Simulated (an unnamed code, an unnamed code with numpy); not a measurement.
## SnO2: Seebeck coefficient, 300 K against p-type doping, fitted and tested on a withheld row

System: SnO2, 2 Sn and 4 O in the cell, space group P6_3/mmc. Cell as run: a = 3.191, b = 3.191, c = 12.585 Å, angles 90.0, 90.0, 120.0°, 6 atoms. From the study “Carriers in SnO2”.

Method: DFT PBEsol, scalar-relativistic, plane waves, PAW; PAW set soft_1 (unnamed code). Settings shared by all rows: cutoff 600 eV. Semilocal functionals usually give gaps that are too small, and light masses that are too light along with them. Spin–orbit coupling is left out, which can shift and split bands of the heavier elements.

Boltzmann transport in rigid bands with a constant relaxation time, without phonon drag. Mean of the diagonal.

Computed values, one withheld:

```csv
p-type doping (cm⁻³),"Seebeck coefficient, 300 K (μV/K)"
1.000e17,?
1.000e18,839.4
3.000e18,744.7
1.000e19,641.0
3.000e19,546.3
1.000e20,442.8
3.000e20,348.7
1.000e21,246.7
```

Q: What Seebeck coefficient, 300 K should the row at p-type doping = 1.000e17 cm⁻³ hold? Fit a suitable law to the other rows.

**Law.** For a non-degenerate semiconductor the Seebeck coefficient moves by (k/e) ln 10 = 198 μV/K for each decade of carriers, a straight line in log10 n. Only rows with |S| over 200 μV/K (a picked bound, near the onset of degeneracy) and past any maximum of |S| are used. In symbols, S = c0 + c1 log10 n, with Seebeck coefficient, 300 K in μV/K.

**Fit.** Least squares on 7 rows: the means are 19.4901 for log10 n and 544.229 for the value; the sums about the means are Sxx = 7.00091 and Sxy = -1384.31. So c1 = Sxy/Sxx = -197.733 and c0 = 544.229 − c1 × 19.4901 = 4398.08.

```csv
p-type doping (cm⁻³),log10 n,computed,fit,computed − fit
1.000e18,18,839.4,838.89,0.51
3.000e18,18.477,744.7,744.57,0.13
1.000e19,19,641.0,641.15,-0.15
3.000e19,19.477,546.3,546.83,-0.53
1.000e20,20,442.8,443.42,-0.62
3.000e20,20.477,348.7,349.10,-0.40
1.000e21,21,246.7,245.69,1.01
```

The slope is -198 μV/K a decade, 100 % of the non-degenerate 198.

**Prediction.** At p-type doping = 1.000e17 cm⁻³, log10 n = 17, so the law predicts 1036.62 μV/K. The computed value is 1037.8 μV/K, 1.18 above the prediction (0.1 % of it). The row lies beyond the fitted rows, so this is an extrapolation. The miss is 2.1 times the rms residual of the fit, 0.56.

Measured cost of this study's runs, whether or not they are used above (unnamed code, PBEsol, SnO2, 6 atoms, cutoff 600 eV), all on 4 threads of Arm Neoverse V1, shared host:

| run | k-mesh | dense mesh | runs | wall time |
| --- | --- | --- | --- | --- |
| SCF | 6×6×2 | – | 1 | 1.4 s |
| cell relaxation | 9×9×2 | – | 3 | 5.6 to 26 s each |
| SCF, dense-mesh levels and bands, from a saved state | 9×9×2 | 18×18×4 | 1 | 12 s |
| SCF and states at listed k-points, from a saved state | 9×9×2 | – | 3 | 3.2 to 11 s each |

Each time is that of one step. Some steps read the files of earlier runs, which need not all be listed here.

[Launcher and loader lines and one remark on files are left out of these logs.]

[Logs are printed without paths, hosts, clocks, repeated set-up lines and the standing remarks that a program may print on its own settings, such as how far it seeks lower states.]

[Hosts, paths, dates, database ids (printed as entryN), source tags and the programs' standing remarks are cut or masked in the printed files.]
